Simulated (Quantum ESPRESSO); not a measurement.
# Collinear magnetic orders of ZrMnP with Quantum ESPRESSO

Aim: find out which collinear order of ZrMnP costs least.

Calculated with Quantum ESPRESSO 7.5; LDA; plane waves with GBRV 1.5 LDA potentials, no spin-orbit coupling.

Most raw output is cut from this account.

## 1. The structure

The structure is orthorhombic, space group Pnma (No. 62). Conventional cell: a = 6.448 Å, b = 3.631 Å, c = 7.588 Å, α = 90.00°, β = 90.00°, γ = 90.00°. Nearest to Zr lie 5 P at 2.67 to 2.75 Å and 5 Mn at 2.91 to 2.99 Å. Nearest to Mn lie 4 P at 2.40 to 2.51 Å and 2 Mn at 2.67 Å and 5 Zr at 2.91 to 2.99 Å. Nearest to P lie 4 Mn at 2.40 to 2.51 Å and 5 Zr at 2.67 to 2.75 Å. Farther neighbours are not listed.

The cell comes from Materials Project 2023-11-01, a database of computed structures, and need not be the stable phase.

## 2. Run 1, typed as ferro ++++

The signs are those of the starting moments on the seeded atoms, the atoms that are given a moment.

File pw.in:

```
&CONTROL
  calculation = 'scf'
  prefix = 'pwscf'
  outdir = './tmp'
  pseudo_dir = './pseudo'
  disk_io = 'nowf'
/
&SYSTEM
  ibrav = 0
  celldm(1) = 8
  nat = 12
  ntyp = 3
  ecutwfc = 40
  ecutrho = 280
  nbnd = 88
  occupations = 'smearing'
  smearing = 'fd'
  degauss = 0.00734986
  nspin = 2
  starting_magnetization(1) = 0
  starting_magnetization(2) = 0.2333
  starting_magnetization(3) = 0
/
&ELECTRONS
  conv_thr = 2.4d-08
  electron_maxstep = 150
  mixing_beta = 0.3
/
ATOMIC_SPECIES
Zr     91.2240 zr_lda_v1.uspp.F.UPF
Mn     54.9380 mn_lda_v1.5.uspp.F.UPF
P      30.9738 p_lda_v1.5.uspp.F.UPF
CELL_PARAMETERS alat
   1.5232228394710    0.0000000000000    0.0000000000000
   0.0000000000000    0.8578013034148    0.0000000000000
   0.0000000000000    0.0000000000000    1.7923418738479
ATOMIC_POSITIONS crystal
Zr      0.0329961200    0.2500000000    0.3238858900
Zr      0.5329961200    0.2500000000    0.1761141100
Zr      0.4670038800    0.7500000000    0.8238858900
Zr      0.9670038800    0.7500000000    0.6761141100
Mn      0.8652108400    0.7500000000    0.0599014500
Mn      0.6347891600    0.2500000000    0.5599014500
Mn      0.3652108400    0.7500000000    0.4400985500
Mn      0.1347891600    0.2500000000    0.9400985500
P       0.7651463200    0.2500000000    0.8722521600
P       0.2651463100    0.2500000000    0.6277478400
P       0.2348536800    0.7500000000    0.1277478400
P       0.7348536800    0.7500000000    0.3722521600
K_POINTS automatic
4 8 4 0 0 0
```

The run is started by

```console
OMP_NUM_THREADS=1 mpirun -n 4 pw.x -nk 4 -in pw.in > pw.out
```

Run time: 5.7 min. Hardware: 4 MPI ranks of Arm Neoverse V2, shared host; peak memory 1.5 GiB.

Spin moment in the atom's sphere by atom:

| atom | spin moment in the atom's sphere (μB) |
| --- | --- |
| Zr1 | -0.05 |
| Zr2 | -0.05 |
| Zr3 | -0.05 |
| Zr4 | -0.05 |
| Mn5 | 1.84 |
| Mn6 | 1.84 |
| Mn7 | 1.84 |
| Mn8 | 1.84 |
| P9 | -0.01 |
| P10 | -0.01 |
| P11 | -0.01 |
| P12 | -0.01 |

This step gave:

| Item | Value |
| --- | --- |
| smearing term TS | 0.2057 eV |
| magnetization | 7.461 μB |
| absolute magnetization | 8.54 μB |
| final state | ferromagnetic |

## 3. Start 2: antiferro +−−+

Edit pw.in of step 2 so:

```diff
@@ -11,6 +11,6 @@
   nat = 12
-  ntyp = 3
+  ntyp = 4
   ecutwfc = 40
   ecutrho = 280
-  nbnd = 88
+  nbnd = 81
   occupations = 'smearing'
@@ -21,3 +21,4 @@
   starting_magnetization(2) = 0.2333
-  starting_magnetization(3) = 0
+  starting_magnetization(3) = -0.2333
+  starting_magnetization(4) = 0
 /
@@ -30,3 +31,4 @@
 Zr     91.2240 zr_lda_v1.uspp.F.UPF
-Mn     54.9380 mn_lda_v1.5.uspp.F.UPF
+Mn1    54.9380 mn_lda_v1.5.uspp.F.UPF
+Mn2    54.9380 mn_lda_v1.5.uspp.F.UPF
 P      30.9738 p_lda_v1.5.uspp.F.UPF
@@ -41,6 +43,6 @@
 Zr      0.9670038800    0.7500000000    0.6761141100
-Mn      0.8652108400    0.7500000000    0.0599014500
-Mn      0.6347891600    0.2500000000    0.5599014500
-Mn      0.3652108400    0.7500000000    0.4400985500
-Mn      0.1347891600    0.2500000000    0.9400985500
+Mn1     0.8652108400    0.7500000000    0.0599014500
+Mn2     0.6347891600    0.2500000000    0.5599014500
+Mn2     0.3652108400    0.7500000000    0.4400985500
+Mn1     0.1347891600    0.2500000000    0.9400985500
 P       0.7651463200    0.2500000000    0.8722521600
```

Run time: 7 min. Hardware: 4 MPI ranks; peak memory 1.5 GiB.

Spin moment in the atom's sphere by atom:

| atom | spin moment in the atom's sphere (μB) |
| --- | --- |
| Zr1 | 0.00 |
| Zr2 | 0.00 |
| Zr3 | 0.00 |
| Zr4 | 0.00 |
| Mn5 | 1.81 |
| Mn6 | -1.81 |
| Mn7 | -1.81 |
| Mn8 | 1.81 |
| P9 | 0.00 |
| P10 | 0.00 |
| P11 | 0.00 |
| P12 | 0.00 |

Numbers from this step:

```yaml
smearing_term_ts: 0.2636 eV
magnetization: 0 μB
absolute_magnetization: 8.306 μB
final_state: antiferromagnetic
```

## 4. Start 3: antiferro +−+−

Edit pw.in of step 3 so:

```diff
@@ -45,4 +45,4 @@
 Mn2     0.6347891600    0.2500000000    0.5599014500
-Mn2     0.3652108400    0.7500000000    0.4400985500
-Mn1     0.1347891600    0.2500000000    0.9400985500
+Mn1     0.3652108400    0.7500000000    0.4400985500
+Mn2     0.1347891600    0.2500000000    0.9400985500
 P       0.7651463200    0.2500000000    0.8722521600
```

It took 6.4 min on 4 MPI ranks; peak memory 1.4 GiB.

Spin moment in the atom's sphere by atom:

| atom | spin moment in the atom's sphere (μB) |
| --- | --- |
| Zr1 | -0.04 |
| Zr2 | -0.04 |
| Zr3 | 0.04 |
| Zr4 | 0.04 |
| Mn5 | 1.52 |
| Mn6 | -1.52 |
| Mn7 | 1.52 |
| Mn8 | -1.52 |
| P9 | 0.01 |
| P10 | 0.01 |
| P11 | -0.01 |
| P12 | -0.01 |

Numbers from this step:

| Item | Value |
| --- | --- |
| smearing term TS | 0.4518 eV |
| magnetization | 0 μB |
| absolute magnetization | 7.15 μB |
| final state | antiferromagnetic |

## 5. Ranking

An order is kept where moments of 0.15 μB or more survive with the typed signs; meshes match where a doubled cell samples the same k points as the first cell.

Orders:

| start | final state | typed order kept | energy over the lowest (meV a seeded atom) | largest site moment (μB) | net moment (μB a cell of the first run) | mesh matched | CPU time (s) |
| --- | --- | --- | --- | --- | --- | --- | --- |
| ferro ++++ | ferromagnetic | yes | 0 | 1.843 | 7.461 | yes | 1366 |
| antiferro +--+ | antiferromagnetic | yes | 21.76 | 1.81 | 0 | yes | 1683 |
| antiferro +-+- | antiferromagnetic | yes | 117.8 | 1.524 | 0 | yes | 1539 |

## 6. Outcome

```json
{
  "lowest state found": "ferromagnetic (from ferro ++++)",
  "largest site moment": "1.84 μB",
  "next state with moments": "antiferromagnetic, 21.8 meV a seeded atom higher"
}
```

**Reading.** The smearing terms TS of the orders run from 51 to 113 meV a seeded atom, so the differences would change at a smaller width: an order with a larger TS is lowered more by the smearing. This is the lowest of 3 collinear or spinless starts, no proof of the ground state. Energies are free energies at an electronic temperature of 1160 K, which lowers moments and differences where the moments are itinerant.

[Logs and program files are shortened in this print: banners, set-up blocks, solver, clock and traceback lines can be left out without a mark of their own.]

[Logs are printed without paths, hosts, clocks, repeated set-up lines and the standing remarks that a program may print on its own settings, such as how far it seeks lower states.]

[Hosts, paths, dates, database ids (printed as entryN), source tags and the programs' standing remarks are cut or masked in the printed files.]

[Where a cell is said to come from a database of computed structures, the database is the Materials Project.]
